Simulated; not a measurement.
# ZrCrF6: parallel and opposed starts, part 2 of 2

Wanted: the moments of ZrCrF6 and the energy of each order that was tried.

Plane-wave spin-polarised DFT; first run at PBEsol with U = 2.8 eV on Cr d; each input names its own settings.

So far, largest site moment (μB): step 2 (run 1 (ferro +)) 3.25.

In doubt: couplings from runs with rigid moments are approximate, which bears on exchange couplings and what follows from them.

## 3. Order 2, typed as antiferro q=(0,1/2,1/2) +−

Level of this step: PBEsol with U = 2.8 eV on Cr d; plane-wave spin-polarised DFT, collinear, default PAW files, self-consistent single point.

Wavevectors q are in fractions of the reciprocal vectors of the first cell as typed.

Now an order with opposed moments, at the same cutoff and smearing.

To compare like with like, the orbital state of the lowest run so far is carried over.

This order needs a doubled cell of 16 atoms.

File input.yaml:

```yaml
crystal:
  lattice:
    - [0.0, 4.158821, 4.158821]
    - [8.317642, 0.0, 8.317642]
    - [8.317642, 4.158821, 4.158821]
  atoms:
    - { symbol: Zr, position: [0.5, 0.0, 0.5] }
    - { symbol: Zr, position: [0.5, 0.5, 0.5] }
    - { symbol: Cr, position: [0.0, 0.0, 0.0], spin: 3.0 }
    - { symbol: Cr, position: [0.0, 0.5, 0.0], spin: -3.0 }
    - { symbol: F, position: [0.745651, 0.754349, 0.745651] }
    - { symbol: F, position: [0.745651, 0.254349, 0.745651] }
    - { symbol: F, position: [0.254349, 0.754349, 0.745651] }
    - { symbol: F, position: [0.254349, 0.254349, 0.745651] }
    - { symbol: F, position: [0.254349, 0.245651, 0.254349] }
    - { symbol: F, position: [0.254349, 0.745651, 0.254349] }
    - { symbol: F, position: [0.254349, 0.0, 0.745651] }
    - { symbol: F, position: [0.254349, 0.5, 0.745651] }
    - { symbol: F, position: [0.745651, 0.0, 0.254349] }
    - { symbol: F, position: [0.745651, 0.5, 0.254349] }
    - { symbol: F, position: [0.745651, 0.245651, 0.254349] }
    - { symbol: F, position: [0.745651, 0.745651, 0.254349] }
magnetization:
  spin_polarized: true
kpoints:
  mp_grid: { grid: [6, 3, 6] }
hamiltonian:
  xc: pbesol
  hubbard:
    occupation_matrices:
      a1_more:
        matrix:
          - [0.7636, 0.0, 0.0, -0.3641, 0.0]
          - [0.0, 0.9846, 0.0, 0.0, 0.0]
          - [0.0, 0.0, 0.9838, 0.0, 0.0]
          - [-0.3641, 0.0, 0.0, 0.3432, 0.0]
          - [0.0, 0.0, 0.0, 0.0, 0.9838]
      a1_less:
        matrix:
          - [0.0854, 0.0, 0.0, 0.0056, 0.0]
          - [0.0, 0.0308, 0.0, 0.0, 0.0]
          - [0.0, 0.0, 0.032, 0.0, 0.0]
          - [0.0056, 0.0, 0.0, 0.0918, 0.0]
          - [0.0, 0.0, 0.0, 0.0, 0.032]
    sites:
      - { site: 2, l: d, u_eff: 2.8, starting_ns: [{ spin: up, occupation_matrix: a1_more }, { spin: down, occupation_matrix: a1_less }] }
      - { site: 3, l: d, u_eff: 2.8, starting_ns: [{ spin: up, occupation_matrix: a1_less }, { spin: down, occupation_matrix: a1_more }] }
    projectors: ortho-atomic
scf:
  occupations: { method: fermi_dirac, width: 0.1 }
  lower_state_search: "off"
checkpoint:
  write: ground.run
  compress: false
  write_wavefunctions: false
  write_every: 100000
```

Launch:

```bash
> dft run input.yaml --threads 4 --pin off --max-ram 8192MiB --backend cpu --events-out ev --progress --plain --runs-dir out
```

Numbers of over 12 decimals in the logs are rounded to 6 here.

The program printed:

```text
Warning: crystal.symmetry: narrowed to the stabiliser of the occupation matrices — unitary ops 16 → 8, anti-unitary 16 → 8; lowered by the specified shells (site 2, l: d), (site 3, l: d); largest admitted image defect 4.4e-16, smallest excluded 6.3e-1 — at a splitting's scale: the group the occupation matrices' own texture admits
basis.fft_grid_basis auto: the FFT boxes are laid along the combinations [[1, 0, 0], [0, 1, -1], [-1, 0, 1]] of the cell's own vectors, 5.881, 5.881 and 8.318 Å long. The dense box has 40×40×60 points. Along the cell's own vectors, as sized, it would have 40×80×72, 2.40 times as many. basis.fft_grid_basis: typed keeps the cell's own vectors: state it where this run's energies or levels are differenced outside the engine with another run's, or held beside a run that keeps those vectors.
[...]
Crystal: 16 atoms, lattice volume = 287.720 Å³
Basis set: ecut = 420 eV, 5535 PW (Γ), FFT grids on a1, a2−a3, −a1+a3
Bands: 87, of which v1, the nominal top of the filled ones, is band 68 counted from 1 (67 counted from 0)
Symmetry: 8 space group operations
k-points: 26 of 108
[...]
Starting moments: Σ|m| = 6 μB on 2 of 16 sites
[...]
SCF iter   1: F=—  HF=-24583.434950 eV  |F-HF|=—  |Δ(HF+E_count)|=         —  Δρ=7.12e-2 (↑7.12e-2 ↓7.12e-2)  dr2=4.56e1  dr2_m=1.96e0  M=0.000 μB ∫|m|=8.199 μB  β_m=1.00  ethr=3.10e-3  ⟨swp⟩=5.2  Hψ=7816  notcnv=0  defer=82
[...]
SCF iter  10: F=—  HF=-24575.205813 eV  |F-HF|=—  |Δ(HF+E_count)|=   2.52e-3  Δρ=8.19e-5 (↑8.19e-5 ↓8.19e-5)  dr2=4.97e-5  dr2_m=1.26e-6  M=0.000 μB ∫|m|=8.056 μB  β_m=0.30  ethr=1.11e-7  ⟨swp⟩=2.0  Hψ=3913  notcnv=0  defer=138
[...]
spin-set hold released at iteration 10 (settled: charge residual and site-moment steps within their bounds): the magnetisation degrees of freedom join the quasi-Newton model from the next iteration; the mixer history was flushed
SCF iter  11: F=—  HF=-24575.206861 eV  |F-HF|=—  |Δ(HF+E_count)|=   1.05e-3  Δρ=6.62e-5 (↑6.62e-5 ↓6.62e-5)  dr2=3.28e-5  dr2_m=1.54e-6  M=0.000 μB ∫|m|=8.056 μB  β_m=0.65  ethr=3.65e-8  ⟨swp⟩=2.0  Hψ=3933  notcnv=0  defer=138
[...]
SCF iter  15: F=-24575.208169 eV  HF=-24575.208169 eV  |F-HF|=4.56e-8  |Δ(HF+E_count)|=   1.23e-7  Δρ=2.53e-6 (↑2.53e-6 ↓2.53e-6)  dr2=6.32e-8  dr2_m=9.26e-10  M=0.000 μB ∫|m|=8.055 μB  ethr=7.35e-11  ⟨swp⟩=1.0  Hψ=6050  notcnv=0
SCF 1 converged in 15 iterations: F = -24575.208169 eV  dr2 = 6.32e-8
[...]
SCF converged after 15 iterations
Magnetization: 0.0000 μB (68.0000 up, 68.0000 down)
Absolute magnetization: 8.0556 μB (∫|ρ↑−ρ↓|, with the PAW one-centre terms)
[...]
Per-site moments (μB) at R_I (Å): [(-0.00184452, 0.842835), (0.00184452, 0.842835), (3.244703, 0.872678), (-3.244703, 0.872678), (0.00609299, 0.842835), (-0.00609299, 0.842835), (-0.013775, 0.842835), (0.013775, 0.842835), (0.00609299, 0.842835), (-0.00609299, 0.842835), (0.013215, 0.842835), (-0.013215, 0.842835), (0.013215, 0.842835), (-0.013215, 0.842835), (-0.013775, 0.842835), (0.013775, 0.842835)]
Free energy (F): -24575.208169 eV
[...]
Internal energy: -24575.206862 eV  (E = F + TS)
E sigma→0 (E₀):  -24575.207515 eV
Entropy (-TS):   -0.001307 eV (-0.082 meV/atom)
Fermi energy:    4.290220 eV
[...]
--- Specified on-site occupations, and those of the state reported ---
  electrons in the specified blocks: 8.6620 specified, 8.6622 found
  site 2 (l=d) ↑: largest change of an orbital's occupation 0.0002; electrons 4.0590 specified, 4.0587 found; spectral distance 0.0003
  site 3 (l=d) ↓: largest change of an orbital's occupation 0.0002; electrons 4.0590 specified, 4.0587 found; spectral distance 0.0003
[...]
Occupation matrices written to <dir>
```

Wall time 17 s (4 threads of Arm Neoverse V1, shared host); peak memory 1.5 GiB.

Site moment by atom:

```csv
atom,site moment (μB)
Zr1,0.00
Zr2,0.00
Cr3,3.24
Cr4,-3.24
F5,0.01
F6,-0.01
F7,-0.01
F8,0.01
F9,0.01
F10,-0.01
F11,0.01
F12,-0.01
F13,0.01
F14,-0.01
F15,-0.01
F16,0.01
```

The run ends antiferromagnetic, with moments up to 3.24 μB, 0.0846 meV an atom below the first run in free energy.

## 4. Run 3 (antiferro q=(0,0,1/2) +−)

A self-consistent run from these starting moments shows which magnetic state they lead to.

The shells start from the occupation matrices of the lowest run so far, in the hope that the orders share one orbital state.

The cell is doubled to 16 atoms to hold this order.

This run holds the same structure in another cell (b 11.763 → 5.881 Å, c 10.187 → 11.763 Å, α 30.0 → 60.0°, β 54.7 → 60.0°).

File input.yaml:

```yaml
crystal:
  lattice:
    - [0.0, 4.158821, 4.158821]
    - [4.158821, 0.0, 4.158821]
    - [8.317642, 8.317642, 0.0]
  atoms:
    - { symbol: Zr, position: [0.5, 0.5, 0.25] }
    - { symbol: Zr, position: [0.5, 0.5, 0.75] }
    - { symbol: Cr, position: [0.0, 0.0, 0.0], spin: 3.0 }
    - { symbol: Cr, position: [0.0, 0.0, 0.5], spin: -3.0 }
    - { symbol: F, position: [0.745651, 0.254349, 0.3728255] }
    - { symbol: F, position: [0.745651, 0.254349, 0.8728255] }
    - { symbol: F, position: [0.254349, 0.254349, 0.3728255] }
    - { symbol: F, position: [0.254349, 0.254349, 0.8728255] }
    - { symbol: F, position: [0.254349, 0.745651, 0.1271745] }
    - { symbol: F, position: [0.254349, 0.745651, 0.6271745] }
    - { symbol: F, position: [0.254349, 0.745651, 0.3728255] }
    - { symbol: F, position: [0.254349, 0.745651, 0.8728255] }
    - { symbol: F, position: [0.745651, 0.254349, 0.1271745] }
    - { symbol: F, position: [0.745651, 0.254349, 0.6271745] }
    - { symbol: F, position: [0.745651, 0.745651, 0.1271745] }
    - { symbol: F, position: [0.745651, 0.745651, 0.6271745] }
magnetization:
  spin_polarized: true
kpoints:
  mp_grid: { grid: [6, 6, 3] }
hamiltonian:
  xc: pbesol
  hubbard:
    occupation_matrices:
      a1_more:
        matrix:
          - [0.7635, 0.0, 0.0, -0.3643, 0.0]
          - [0.0, 0.9844, 0.0, 0.0, 0.0]
          - [0.0, 0.0, 0.9839, 0.0, 0.0]
          - [-0.3643, 0.0, 0.0, 0.3432, 0.0]
          - [0.0, 0.0, 0.0, 0.0, 0.9837]
      a1_less:
        matrix:
          - [0.0855, 0.0, 0.0, 0.0056, 0.0]
          - [0.0, 0.0309, 0.0, 0.0, 0.0]
          - [0.0, 0.0, 0.032, 0.0, 0.0]
          - [0.0056, 0.0, 0.0, 0.0919, 0.0]
          - [0.0, 0.0, 0.0, 0.0, 0.0321]
    sites:
      - { site: 2, l: d, u_eff: 2.8, starting_ns: [{ spin: up, occupation_matrix: a1_more }, { spin: down, occupation_matrix: a1_less }] }
      - { site: 3, l: d, u_eff: 2.8, starting_ns: [{ spin: up, occupation_matrix: a1_less }, { spin: down, occupation_matrix: a1_more }] }
    projectors: ortho-atomic
scf:
  occupations: { method: fermi_dirac, width: 0.1 }
  lower_state_search: "off"
checkpoint:
  write: ground.run
  compress: false
  write_wavefunctions: false
  write_every: 100000
```

The program printed:

```text
[...]
Crystal: 16 atoms, lattice volume = 287.720 Å³
Basis set: ecut = 420 eV, 5565 PW (Γ)
Bands: 87, of which v1, the nominal top of the filled ones, is band 68 counted from 1 (67 counted from 0)
Symmetry: 2 space group operations
k-points: 56 of 108
[...]
Starting moments: Σ|m| = 6 μB on 2 of 16 sites
[...]
Free energy (F): -24575.207341 eV
[...]
Internal energy: -24575.206409 eV  (E = F + TS)
E sigma→0 (E₀):  -24575.206875 eV
Entropy (-TS):   -0.000931 eV (-0.058 meV/atom)
Fermi energy:    4.282179 eV
[...]
--- Specified on-site occupations, and those of the state reported ---
  electrons in the specified blocks: 8.6622 specified, 8.6623 found
[...]
Occupation matrices written to <dir>
[key lines of the parts left out:]
SCF converged after 13 iterations
Magnetization: 0.0000 μB (68.0000 up, 68.0000 down)
```

It took 33 s on 4 threads; peak memory 2.3 GiB; 2.2 min of CPU time.

Site moment by atom:

```csv
atom,site moment (μB)
Zr1,0.00
Zr2,0.00
Cr3,3.24
Cr4,-3.24
F5,0.01
F6,-0.01
F7,-0.01
F8,0.01
F9,-0.01
F10,0.01
F11,-0.01
F12,0.01
F13,0.01
F14,-0.01
F15,0.01
F16,-0.01
```

The run ends antiferromagnetic, with moments up to 3.24 μB.

## 5. Run 4 (ferro +)

The density is converged from the given moments; the state reached depends on that start.

The same order again, its shells started from the orbital state of the lowest run.

File input.yaml:

```yaml
crystal:
  lattice:
    - [0.0, 4.158821, 4.158821]
    - [4.158821, 0.0, 4.158821]
    - [4.158821, 4.158821, 0.0]
  atoms:
    - { symbol: Zr, position: [0.5, 0.5, 0.5] }
    - { symbol: Cr, position: [0.0, 0.0, 0.0], spin: 3.0 }
    - { symbol: F, position: [0.745651, 0.254349, 0.745651] }
    - { symbol: F, position: [0.254349, 0.254349, 0.745651] }
    - { symbol: F, position: [0.254349, 0.745651, 0.254349] }
    - { symbol: F, position: [0.254349, 0.745651, 0.745651] }
    - { symbol: F, position: [0.745651, 0.254349, 0.254349] }
    - { symbol: F, position: [0.745651, 0.745651, 0.254349] }
magnetization:
  spin_polarized: true
kpoints:
  mp_grid: { grid: [6, 6, 6] }
hamiltonian:
  xc: pbesol
  hubbard:
    occupation_matrices:
      a1_more:
        matrix:
          - [0.7635, 0.0, 0.0, -0.3643, 0.0]
          - [0.0, 0.9844, 0.0, 0.0, 0.0]
          - [0.0, 0.0, 0.9839, 0.0, 0.0]
          - [-0.3643, 0.0, 0.0, 0.3432, 0.0]
          - [0.0, 0.0, 0.0, 0.0, 0.9837]
      a1_less:
        matrix:
          - [0.0855, 0.0, 0.0, 0.0056, 0.0]
          - [0.0, 0.0309, 0.0, 0.0, 0.0]
          - [0.0, 0.0, 0.032, 0.0, 0.0]
          - [0.0056, 0.0, 0.0, 0.0919, 0.0]
          - [0.0, 0.0, 0.0, 0.0, 0.0321]
    sites:
      - { site: 1, l: d, u_eff: 2.8, starting_ns: [{ spin: up, occupation_matrix: a1_more }, { spin: down, occupation_matrix: a1_less }] }
    projectors: ortho-atomic
scf:
  occupations: { method: fermi_dirac, width: 0.1 }
  lower_state_search: "off"
checkpoint:
  write: ground.run
  compress: false
  write_wavefunctions: false
  write_every: 100000
```

The program printed:

```text
[...]
Crystal: 8 atoms, lattice volume = 143.860 Å³
Basis set: ecut = 420 eV, 2741 PW (Γ)
Bands: 44, of which v1, the nominal top of the filled ones, is band 34 counted from 1 (33 counted from 0)
Symmetry: 8 space group operations
k-points: 46 of 216
[...]
Starting moments: Σ|m| = 3 μB on 1 of 8 sites
[...]
Free energy (F): -12287.603408 eV
[...]
Internal energy: -12287.602737 eV  (E = F + TS)
E sigma→0 (E₀):  -12287.603072 eV
Entropy (-TS):   -0.000671 eV (-0.084 meV/atom)
Fermi energy:    4.289603 eV
[...]
--- Specified on-site occupations, and those of the state reported ---
  electrons in the specified blocks: 4.3311 specified, 4.3312 found
[...]
Occupation matrices written to <dir>
[key lines of the parts left out:]
SCF converged after 15 iterations
Magnetization: 4.0000 μB (36.0000 up, 32.0000 down)
```

Elapsed: 13 s, on 4 threads; peak memory 0.77 GiB.

The run ends ferromagnetic, with moments up to 3.25 μB.

It ends on the same state as the earlier run of this order.

## 6. Ranking

Lowest of the starts tried; no proof of the ground state. Ranking, by row:

```csv
typed order,final state,order kept,energy over the lowest (meV an atom),energy (meV a magnetic atom),largest moment (μB),net moment (μB a cell),atoms
"antiferro q=(0,1/2,1/2) +-",antiferromagnetic,yes,0,0,3.245,0,16
"antiferro q=(0,0,1/2) +-",antiferromagnetic,yes,0.052,0.414,3.244,0,16
ferro +,ferromagnetic,yes,0.085,0.677,3.245,4,8
```

## 7. Against a Heisenberg model

Couplings from a run on the lowest state (rigid moments), the nearest shells, then any above a tenth of the largest J:

| pair | distance (Å) | mean J (meV) | range within the shell (meV) |
| --- | --- | --- | --- |
| Cr–Cr | 5.88 | -0.0659 | 0.066 |
| Cr–Cr | 8.32 | -0.0143 | 0.033 |

With E = −Σ J e·e over ordered pairs, summed pair by pair out to 10.19 Å, the orders cost (meV a magnetic atom):

| typed order | self-consistent | from the couplings |
| --- | --- | --- |
| antiferro q=(0,1/2,1/2) +- | 0.0 | 0.0 |
| antiferro q=(0,0,1/2) +- | 0.4 | 0.3 |
| ferro + | 0.7 | 1.2 |

## 8. Summary of results

```
lowest state found                : antiferromagnetic (typed antiferro q=(0,1/2,1/2) +−)
largest site moment in that state : 3.24 μB
net moment a cell in that state   : 0 μB
next state                        : antiferromagnetic, 0.414 meV a magnetic atom higher
```

In words: Of the runs that finished, the antiferromagnetic state from the start «antiferro q=(0,1/2,1/2) +−» lies lowest, with moments up to 3.24 μB, 0.41 meV a magnetic atom below the next, another antiferromagnetic state. The two lowest states lie so close that the mesh, the functional or spin–orbit coupling could swap them. The moments on Cr change by no more than 1 % between the orders, so they keep their size. A coupling run on the lowest state with moments reads a negative rotation (-0.22 meV a cell at q = (0.33, 0.00, 0.33) of its cell, a point of a coarse mesh), so another order, collinear or not, may lie lower; for orders in the ranking the self-consistent energies outweigh this reading. The couplings rank the orders as the self-consistent runs do; the largest miss is 0.547 meV, on an order at 0.677 meV. These are free energies at a smearing of 0.1 eV; extrapolated to zero width the step to the next state is 0.320 meV a magnetic atom.

**Limits.** Only 3 distinct collinear end states were compared; further patterns, canted and longer-period orders are not in the ranking. The cell is a computed entry of a database, at its computed volume; whether it is the phase that this substance takes at low temperature was not checked, so the results belong to this structure alone. The program's own search for lower states was off in the run that this rests on.

[Logs and program files are shortened in this print: banners, set-up blocks, solver, clock and traceback lines can be left out without a mark of their own.]

[Logs are printed without paths, hosts, clocks, repeated set-up lines and the standing remarks that a program may print on its own settings, such as how far it seeks lower states.]

[Hosts, paths, dates, database ids (printed as entryN), source tags and the programs' standing remarks are cut or masked in the printed files.]

[Where a cell is said to come from a database of computed structures, the database is the Materials Project.]
